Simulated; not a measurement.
**Which settings matter for the resistivity of YbP (Fm-3m)**

One setting at a time: how far do λ and ρ(300 K) of YbP (Fm-3m) move?

Program: an electronic-structure code. Level of theory: DFT PBEsol, scalar-relativistic, plane waves, PAW. Results are calculated unless marked as measured.

The experiments to compare with:

For YbP (stoichiometric single crystal, nuclear part subtracted), “Thermal Properties of Heavy Fermion Compound YbP” (2001, arxiv:cond-mat/0107085) gives, by adiabatic heat pulse calorimetry: Sommerfeld coefficient γ (electronic specific heat coefficient in the antiferromagnetic state) 120 mJ/(mol K²).

### Step 1. Starting point

Symmetry: Fm-3m, No. 225, cubic system. The conventional cell has a = 5.551 Å, b = 5.551 Å, c = 5.551 Å, α = 90.00°, β = 90.00°, γ = 90.00°. Nearest to Yb lie 6 P at 2.78 Å. Nearest to P lie 6 Yb at 2.78 Å. Farther neighbours are not listed.

Structure file:

```cif
data_structure
_symmetry_space_group_name_H-M 'P 1'
_symmetry_Int_Tables_number 1
_cell_length_a 3.9255
_cell_length_b 3.9255
_cell_length_c 3.9255
_cell_angle_alpha 60.000
_cell_angle_beta 60.000
_cell_angle_gamma 60.000
_cell_volume 42.77
loop_
_atom_site_label
_atom_site_type_symbol
_atom_site_fract_x
_atom_site_fract_y
_atom_site_fract_z
_atom_site_occupancy
Yb1 Yb 0.50000 0.50000 0.50000 1
P2 P 0.00000 0.00000 0.00000 1
```

### Step 2. Relaxing cell and atoms

Lattice constant and positions set the bands and the force constants, so the cell is relaxed first.

Contents of input.yaml:

```yaml
crystal:
  lattice:
    - [0.0, 2.77575, 2.77575]
    - [2.77575, 0.0, 2.77575]
    - [2.77575, 2.77575, 0.0]
  atoms:
    - { symbol: Yb, position: [0.5, 0.5, 0.5] }
    - { symbol: P, position: [0.0, 0.0, 0.0] }
kpoints:
  mp_grid: { grid: [10, 10, 10] }
hamiltonian:
  xc: pbesol
scf:
  occupations: { method: gaussian, width: 0.1 }
output:
  forces: true
  stress: true
  eigenvalues: true
relax:
  adjacent_minimum: "off"
  f_tol: 0.005
  max_steps: 80
  cell: { stress_tol: 0.05 }
```

Launch:

```sh
$ dft run input.yaml --threads 4 --pin off --max-ram 10240MiB --backend cpu --events-out ev --progress --plain --runs-dir out
```

Numbers of over 12 decimals in the logs are rounded to 6 here.

What it wrote:

```text
[the first part of the log is left out]
  E_xc         = -229.101956
  E_vxc        = -271.367756  (∫ρ·V_xc dr)
  E_paw        = -7777.166721  (= ΣΔE_a)
  E_vpaw       = 128.884188  (= ΣTr[D̂ρ^β])
  E_aug_tail   = 0.000005  (compensation charges beyond the density's cutoff)
  E_ewald      = -3938.015667
  E_core_change = 1.175290  (= ΣΔE_core)
  E_smearing   = -0.015640  (= −TS)
  E_closure    = -0.000000  (closes the sum)
  Σ components = -14419.047686   (vs F -14419.047686, Δ=0.00e0)
--- Forces (eV/Å), atoms counted from 1 ---
  atom   1  Yb     0.00000000    -0.00000000    -0.00000000
  atom   2  P      0.00000000    -0.00000000     0.00000000
  max |Σ_I F_I| component: 6.93e-29 eV/Å
--- Stress (GPa, compression-positive) ---
       -0.028711      -0.000000      -0.000000
       -0.000000      -0.028711      -0.000000
       -0.000000      -0.000000      -0.028711
  P = ⅓ Tr σ = -0.0287 GPa (-0.287 kbar)
--- Band table (eV; the first three rows and the last of 47) ---
  k-point 0: bands = ["-39.2998", "-11.4148", "-11.4148", "-11.4148", "1.1681", "10.7739", "10.7739", "10.7739", "11.1928", "11.2455", "11.2455", "11.2455", "13.1054", "13.1054", "13.1054", "14.3141", "14.3141", "14.3141", "15.2831"]
  k-point 1: bands = ["-39.2989", "-11.4420", "-11.4174", "-11.4174", "1.3145", "10.6398", "10.7550", "10.7550", "11.1943", "11.2354", "11.2354", "11.2458", "12.2939", "12.5868", "12.5868", "14.5822", "14.5822", "14.6425", "15.9587"]
  k-point 2: bands = ["-39.2968", "-11.5120", "-11.4241", "-11.4241", "1.7264", "9.9583", "10.6815", "10.6815", "11.1940", "11.2118", "11.2118", "11.2466", "11.4898", "11.8606", "11.8606", "14.9121", "15.1675", "15.1675", "17.3588"]
  k-point 46: bands = ["-39.2885", "-11.5924", "-11.5507", "-11.5128", "2.8637", "9.5588", "9.6703", "9.9172", "11.1432", "11.1545", "11.1775", "11.1836", "11.1963", "11.2792", "11.3690", "14.9723", "16.5113", "16.8532", "18.8318"]
--- Relaxed structure (3 steps of the walk, 3 accepted, 1 SCFs on fresh bases) ---
  F+E_penalty+E_count = -14419.04768610 eV   max|allowed force component| = 3.479e-29 eV/Å   (the final SCF, on the basis selected at the relaxed cell)
  cell:  # Å, volume = 41.9581 Å³
    - [0, 2.758006, 2.758006]
    - [2.758006, 0, 2.758006]
    - [2.758006, 2.758006, 0]
  atoms:
    - { symbol: Yb, position: [0.5, 0.5, 0.5] }
    - { symbol: P, position: [0, 0, 0] }
```

The job ended after 5.5 s (4 threads of Arm Neoverse N1, shared host; peak memory 0.36 GiB; 19 s of CPU time).

The steps of the relaxation:

| step | energy less that of the first step (eV) | largest force component (eV/Å) | pressure (GPa) | volume (Å³) |
| --- | --- | --- | --- | --- |
| 1 | 0.0000 | 0.0000 | -1.38 | 42.77 |
| 2 | -0.0023 | 0.0000 | 0.93 | 41.43 |
| 3 | -0.0037 | 0.0000 | -0.03 | 41.96 |
| 4 | -0.0036 | 0.0000 | -0.03 | 41.96 |

The log counts 1 steps on a newly chosen plane-wave basis, not all of them marked here; energy and pressure can jump at such steps.

```
conventional cell, symmetrised  before  after  change
                         a (Å)   5.551  5.516  -0.6 %
                         b (Å)   5.551  5.516  -0.6 %
                         c (Å)   5.551  5.516  -0.6 %
              volume (Å³/atom)   21.39  20.98  -1.9 %
```

Final coordinates:

```xyz
2
Lattice="0.0000 2.7580 2.7580 2.7580 0.0000 2.7580 2.7580 2.7580 0.0000" Properties=species:S:1:pos:R:3 pbc="T T T"
Yb    2.7580    2.7580    2.7580
P     0.0000    0.0000    0.0000
```

Numbers from this step:

| Property | Result |
| --- | --- |
| pressure | -0.02871 GPa |
| volume per atom | 20.98 Å³ |
| metallic on mesh | yes |
| gap on the k-mesh | 0 eV |

The largest force is now zero by symmetry and the largest stress component 0.029 GPa, small enough for phonons.

### Step 3. Resistivity: k mesh 10×10×10

The k mesh carries the ground state and the response; it alone departs from the middle rung (q 2×2×2, k 8×8×8, scattering 12×12×12, Methfessel–Paxton 0.2 eV or Gaussian 0.15 eV for a magnet, default cutoff).

Contents of input.yaml:

```yaml
crystal:
  lattice:
    - [0.0, 2.7580056337, 2.7580056337]
    - [2.7580056337, 0.0, 2.7580056337]
    - [2.7580056337, 2.7580056337, 0.0]
  atoms:
    - { symbol: Yb, position: [0.5, 0.5, 0.5] }
    - { symbol: P, position: [0.0, 0.0, 0.0] }
kpoints:
  mp_grid: { grid: [10, 10, 10] }
hamiltonian:
  xc: pbesol
scf:
  occupations: { method: methfessel_paxton, width: 0.2 }
output:
  eigenvalues: true
phonons:
  method: dfpt
  qmesh: [2, 2, 2]
  temperatures: { t_max: 1000, t_step: 50 }
  qpath:
    path:
      - [[0.0, 0.0, 0.0], [0.5, 0.0, 0.5], [0.625, 0.25, 0.625]]
      - [[0.375, 0.375, 0.75], [0.0, 0.0, 0.0], [0.5, 0.5, 0.5], [0.5, 0.25, 0.75], [0.5, 0.0, 0.5]]
    npoints: 10
  electrical_resistivity:
    mesh: [12, 12, 12]
    temperatures: [20.0, 50.0, 80.0, 100.0, 150.0, 200.0, 273.0, 300.0, 400.0, 500.0, 600.0, 800.0]
  superconductivity: { mesh: [12, 12, 12], eliashberg_equations: false }
```

What it wrote:

```text
[...]
Crystal: 2 atoms, lattice volume = 41.958 Å³
Basis set: ecut = 420 eV, 869 PW (Γ), exchange–correlation on 54×54×54 points (8 copies of the dense FFT grid, shifted against one another)
Bands: 19, of which v1, the nominal top of the filled ones, is band 15 counted from 1 (14 counted from 0)
Symmetry: 48 space group operations
k-points: 47 of 1000
[...]
SCF iter   1: F=—  HF=-14420.434233 eV  |F-HF|=—  |Δ(HF+E_count)|=         —  Δρ=1.74e-1  dr2=1.25e1  ethr=3.10e-3  ⟨swp⟩=5.4  Hψ=4344  notcnv=0
[...]
SCF iter  14: F=-14419.017259 eV  HF=-14419.017259 eV  |F-HF|=1.82e-12  |Δ(HF+E_count)|=  1.82e-12  S|Δr|=    0.00e0  Δρ=3.57e-8  dr2=6.77e-13  ethr=1.00e-12  ⟨swp⟩=6.4  Hψ=4447  notcnv=0
SCF 1 converged in 14 iterations: F = -14419.017259 eV  dr2 = 6.77e-13
[...]
phonons: the bands overlap, so this run is a metal and interpolates without the dipole-dipole term. If the crystal is really an insulator or semiconductor, its LO-TO splitting is missing
NSCF: frozen V_eff on 47 k-points
WARN: eigensolver did not converge in 8 slots of this pass, the one above among them; of largest residual over every band (k=46): 1 band(s) unlocked (lowest unlocked band 18, counted from 0; max residual 7.89e-4 eV among the unlocked bands, 7.89e-4 eV over every band); of lowest unlocked band (k=9): band 18
[...]
DFPT response loops at q = (0, 0, 0) (fractional): preconditioner auto → Kerker (q_TF=auto, 2.565 Å⁻¹) (partly filled bands, converged f_vac=0.000); β = 1.00, the filter's whole step (`scf.mixing.beta` (0.50) is not read by the response loops under this deck's `scf.mixing.preconditioner`; to damp them name `kerker` or `kerker_dos`, under which they read `scf.mixing.beta`, and type it under 1.00, their step now; both keys bind the ground state too); Broyden in place of MSR1
[...]
SCF iter   1: F=—  HF=-14420.434233 eV  |F-HF|=—  |Δ(HF+E_count)|=         —  Δρ=1.74e-1  dr2=1.25e1  ethr=3.10e-3  ⟨swp⟩=5.4  Hψ=4344  notcnv=0
[...]
SCF iter  14: F=-14419.017259 eV  HF=-14419.017259 eV  |F-HF|=3.64e-12  |Δ(HF+E_count)|=    0.00e0  S|Δr|=    0.00e0  Δρ=3.57e-8  dr2=6.83e-13  ethr=1.00e-12  ⟨swp⟩=3.4  Hψ=2428  notcnv=0
SCF 2 converged in 14 iterations: F = -14419.017259 eV  dr2 = 6.83e-13
[...]
SCF converged after 14 iterations
Stability not checked: this state was not tested for a lower state beside it, because cold or Methfessel-Paxton smearing, or corrected tetrahedra, fill the levels in a way that the test cannot read (fill_not_monotonic; see scf.lower_state_search)
Free energy (F): -14419.017259 eV
[...]
Internal energy: -14419.112178 eV  (E = F + TS)
E sigma→0 (E₀):  -14419.040989 eV
Entropy (-TS):   0.094919 eV (47.460 meV/atom)
Fermi energy:    11.569626 eV
[...]
--- Band table (eV; the first three rows and the last of 47) ---
  k-point 0: bands = [... 11 lower, 11.3432, 13.1146, 13.1146, 13.1146, 14.3245, 14.3245, 14.3245, 15.2954]
  k-point 1: bands = [... 11 lower, 11.3435, 12.3196, 12.6032, 12.6032, 14.5929, 14.5929, 14.6511, 15.9684]
  k-point 2: bands = [... 11 lower, 11.3443, 11.5616, 11.8961, 11.8961, 14.9201, 15.1797, 15.1797, 17.3665]
  k-point 46: bands = [... 11 lower, 11.2796, 11.2906, 11.3864, 11.4589, 14.9789, 16.5211, 16.8641, 18.8478]
--- Phonons (Γ-DFPT): 2 representative perturbations + reference (Σ response iterations 8) ---
  ASR residual: 2.000e-5 → 0.000e0 eV/Å²; symmetrization residual: 4.814e-8 eV/Å²
  ASR residual per site (eV/Å²): 2.00e-5 4.28e-6
  Γ frequencies (cm⁻¹): 0.00 0.00 0.00 249.67 249.67 249.67
--- Phonons (arbitrary-q DFPT): 3 irreducible q on the 2×2×2 mesh ---
  q = [0.0000, 0.0000, 0.0000] (star 1, of the zone-centre solve; hermiticity 1.60e-8, symmetrization 3.83e-12): -0.00 0.00 0.00 249.67 249.67 249.67
  q = [0.0000, 0.0000, -0.5000] (star 4, 2 solved perturbations on 282 of 1000 k-point pairs; hermiticity 2.28e-13, symmetrization 1.17e-12): 105.73 105.73 132.60 233.36 233.36 250.02
  q = [0.0000, -0.5000, -0.5000] (star 3, 4 solved perturbations in 546 linear systems a pass and spin channel, the states on 171 of 1000 k-point pairs; hermiticity 4.08e-8, symmetrization 6.39e-13): 74.55 74.55 105.18 252.89 252.89 268.13
  sum rule: each row above includes the acoustic sum rule's correction from the zone centre's row sums; it moved no ω² by more than (0.19 cm⁻¹)²
  mesh force constants: q→R imaginary residual 3.78e-17; ASR residual 2.000e-5 → 0.000e0 eV/Å²; symmetrization residual 3.109e-15 eV/Å²
  interpolated dispersion: 62 rows × 6 modes
  density of states and harmonic sums: on the 20×20×20 q-mesh, interpolated from the force constants of a 2×2×2 supercell (no non-analytic term)
  largest difference from the sums on the solved wave vectors: F 8.50e-2 eV, S 1.17e-4 and C_V 3.23e-5 eV/K
  zero-point energy: 0.063594 eV/cell   skipped modes (ω ≤ 0): 3   left out of the sums: 6.25e-5 of the cell's modes: C_V's classical limit lies that fraction below 3 k_B per atom; for a crystal, a wire or a layer, F and S can be off by more, and a phonons.interpolated_qmesh denser along its periods is the remedy for the sampling
--- Electrical resistivity: potentials and phonons of a 2×2×2 supercell ---
  scattering by harmonic phonons alone, with no dipole-dipole term; scattering by other electrons, impurities, surfaces and spin disorder is left out, and so is spin–orbit coupling
  the resistivity is that of a variational response, whose dependence on the energy is improved iteratively
  at the Fermi level of each mesh (of a tensor a third of its trace):
           mesh   spin    states/(eV spin)  plasma energy (eV)         λ      λ_tr    ħω_log (meV)
       12×12×12                     1.6156              4.2129    0.1442    0.1704          20.214
          6×6×6                     1.5388              3.5806    0.1155    0.1498          20.073
          3×3×3                     0.7983              1.7240    0.1191    0.7676          20.863
  resistivity on the deck's mesh, µΩ·cm:
     T (K)       trace/3  mesh converged            xx            yy            zz    lowest order   relaxation time
     20.00     1.3178e-2              no     1.3178e-2     1.3178e-2     1.3178e-2       2.3023e-2         1.9777e-2
     50.00     3.3221e-1              no     3.3221e-1     3.3221e-1     3.3221e-1       4.4028e-1         3.6647e-1
     80.00      1.0803e0              no      1.0803e0      1.0803e0      1.0803e0        1.3485e0          1.1154e0
    100.00      1.7696e0              no      1.7696e0      1.7696e0      1.7696e0        2.1423e0          1.7976e0
    150.00      3.7543e0              no      3.7543e0      3.7543e0      3.7543e0        4.3283e0          3.7586e0
    200.00      5.7668e0              no      5.7668e0      5.7668e0      5.7668e0        6.5295e0          5.7502e0
    273.00      8.6027e0              no      8.6027e0      8.6027e0      8.6027e0        9.6663e0          8.5607e0
    300.00      9.6300e0              no      9.6300e0      9.6300e0      9.6300e0        1.0810e1          9.5791e0
    400.00      1.3397e1              no      1.3397e1      1.3397e1      1.3397e1        1.5021e1          1.3311e1
    500.00      1.7176e1              no      1.7176e1      1.7176e1      1.7176e1        1.9249e1          1.7044e1
    600.00      2.1021e1              no      2.1021e1      2.1021e1      2.1021e1        2.3541e1          2.0830e1
    800.00      2.9053e1              no      2.9053e1      2.9053e1      2.9053e1        3.2468e1          2.8702e1
  mean free path at 20 K (of a tensor a third of its trace): 7575 nm by what each carries, 6531 by the Fermi surface alone
  Hall coefficient in a weak field at 20 K (a third of the trace): 2.267e-10 m³/C (as a tensor it moves by 1.3 % between the two finest meshes); by each state's relaxation time: 2.452e-10 m³/C; by a constant relaxation time: 2.115e-10 m³/C
[...]
the resistivity times a path that all electrons share, by the Fermi surface of the deck's mesh alone (a third of the trace): 8.607e-16 Ω·m²
  not converged in the mesh (λ; λ_tr; the resistivity at 20 K by 16.37 %; the resistivity at 50 K by 18.05 %; the resistivity at 80 K by 18.20 %; the resistivity at 100 K by 18.05 %; the resistivity at 150 K by 17.85 %; the resistivity at 200 K by 17.80 %; the resistivity at 273 K by 17.80 %; the resistivity at 300 K by 17.82 %; the resistivity at 400 K by 17.92 %; the resistivity at 500 K by 18.11 %; the resistivity [...]
  vibrations of 8 cells: unjudged by the run; compare a larger repeat
  the changes of the potential over all sites missed a rigid shift's by 0.00 % (the site terms' by 0.02 %)
--- Superconductivity: potentials and phonons of a 2×2×2 supercell ---
  pairing by harmonic phonons, in the closed forms alone; spin fluctuations are left out, and so is spin–orbit coupling
           mesh         λ    ħω_log (meV)  μ* declared at (meV)
       12×12×12    0.1442          20.214               24.897
          6×6×6    0.1155          20.073               24.666
          3×3×3    0.1191          20.863               25.017
  λ by the species' shares of the modes' patterns: Yb 0.0578, P 0.0863
  transition temperature on the deck's mesh (K), isotropic and anisotropic, restricted to the Fermi surface (FSR) and over the full bandwidth (FBW), and the last with the density of states resolved in a narrower window:
        μ*   McMillan   Allen–Dynes      iso. FSR      iso. FBW    aniso. FSR    aniso. FBW  narrow window
      0.08      0.000         0.000             -             -             -             -              -
      0.10      0.000         0.000             -             -             -             -              -
      0.12      0.000         0.000             -             -             -             -              -
      0.13      0.000         0.000             -             -             -             -              -
      0.14          -             -             -             -             -             -              -
      0.16          -             -             -             -             -             -              -
      0.20          -             -             -             -             -             -              -
  not judged without the Eliashberg equations: between neighbouring meshes, the two finest first, λ moves by 19.88 % and 3.15 %
  vibrations of 8 cells: unjudged by the run; compare a larger repeat
[...]
```

It took 3.4 min on 4 threads; peak memory 1.9 GiB.

This step gave:

- zero point energy: 0.06359 eV/cell
- share of imaginary modes in the plain interpolation between solved wavevectors: 0
- highest frequency, solved or plainly interpolated: 268.1 cm⁻¹
- Debye temperature (second moment): 349 K
- resistivity at 300 K: 9.63 μΩ cm
- coupling constant λ: 0.1442
- density of states at the Fermi level: 1.616 states/eV a spin and cell
- log mean phonon energy ħω_log: 20.21 meV
- transport coupling constant λ_tr: 0.1704, 0.1704, 0.1704 (xx, yy, zz)
- Drude plasma energy: 4.213, 4.213, 4.213 eV (xx, yy, zz)
- resistivity times mean free path: 8.607, 8.607, 8.607 × 10⁻¹⁶ Ω m² (xx, yy, zz)
- second-moment phonon energy ħω₂: 24.90 meV
- coupling λ by branch: 0.0216, 0.0184, 0.0166, 0.0377, 0.0279, 0.022 (branches by rank of frequency)

Solved on the 2×2×2 mesh alone; all other wavevectors are interpolated. The phonon branches at the labelled points (cm⁻¹):

| point | branch 1 | branch 2 | branch 3 | branch 4 | branch 5 | branch 6 |
| --- | --- | --- | --- | --- | --- | --- |
| Γ | 0 | 0 | 0 | 250 | 250 | 250 |
| halfway | 55 | 55 | 112 | 245 | 250 | 250 |
| X | 74 | 74 | 105 | 253 | 253 | 268 |
| halfway | 80 | 84 | 104 | 251 | 252 | 267 |
| U | 92 | 99 | 103 | 245 | 250 | 263 |
| jump to K | 92 | 99 | 103 | 245 | 250 | 263 |
| halfway | 62 | 91 | 110 | 237 | 246 | 251 |
| Γ | 0 | 0 | 0 | 250 | 250 | 250 |
| halfway | 72 | 72 | 92 | 242 | 242 | 250 |
| L | 106 | 106 | 133 | 233 | 233 | 250 |
| halfway | 99 | 101 | 120 | 237 | 248 | 254 |
| W | 93 | 93 | 113 | 238 | 260 | 260 |
| halfway | 81 | 94 | 102 | 246 | 255 | 266 |
| X | 74 | 74 | 105 | 253 | 253 | 268 |

The phonon branches as a text plot (rows in cm⁻¹):

```
    263 |         ***********                           *********
    251 |************************************************   *****
    240 |   ****          **********       *****   ***********
    229 |                                       ****
    218 |
    207 |
    195 |
    184 |
    173 |
    162 |
    151 |
    140 |
    128 |                    **                *******
    117 |      ***         **  *              *       ******
    106 |         ******* * *****            *  *******     *****
     95 |    **         ****    **          * **      ********
     84 |   *          **   ***              *              ****
     73 |        ******        * ***       **                  **
     61 |  *    *               * **      **
     50 |    ***                 *  *     *
     39 |   *                     ***    *
     28 | **                        **   *
     17 | *                          *  *
      6 |*                            **
         Γ           X  U|K            Γ         L        W     X
```

The Eliashberg function α²F has structure finer than the step of the table below, so its rows give means over 1 meV, whole bins alone (the curve runs from 0.13 to 33.1 meV). Peaks (meV: height): α²F 29.5: 0.540, 31.0: 0.78; α²F tr 29.5: 0.778, 31.0: 0.957.

Eliashberg function α²F against phonon energy; means over each step:

```
phonon energy (meV)      α²F   α²F tr
                  1        0        0
                  2   8.8e-5   1.6e-5
                  3   8.3e-4   2.8e-4
                  4  0.00164   8.1e-4
                  5  0.00291  0.00205
                  6  0.00414  0.00337
                  7  0.00585  0.00490
                  8  0.00957  0.00804
                  9   0.0219   0.0178
                 10   0.0363   0.0317
                 11   0.0451   0.0470
                 12   0.0561   0.0683
                 13   0.0426   0.0529
                 14   0.0463   0.0600
                 15   0.0373   0.0560
                 16  0.00592   0.0106
                 17        0        0
                 18        0        0
                 19        0        0
                 20        0        0
                 21        0        0
                 22        0        0
                 23        0        0
                 24        0        0
                 25        0        0
                 26        0        0
                 27        0        0
                 28        0        0
                 29    0.165    0.241
                 30    0.426    0.553
                 31    0.574    0.667
                 32    0.151    0.180
```

(Part 1 of 7 ends here.)

[Logs are printed without paths, hosts, clocks, repeated set-up lines and the standing remarks that a program may print on its own settings, such as how far it seeks lower states.]

[Hosts, paths, dates, database ids (printed as entryN), source tags and the programs' standing remarks are cut or masked in the printed files.]
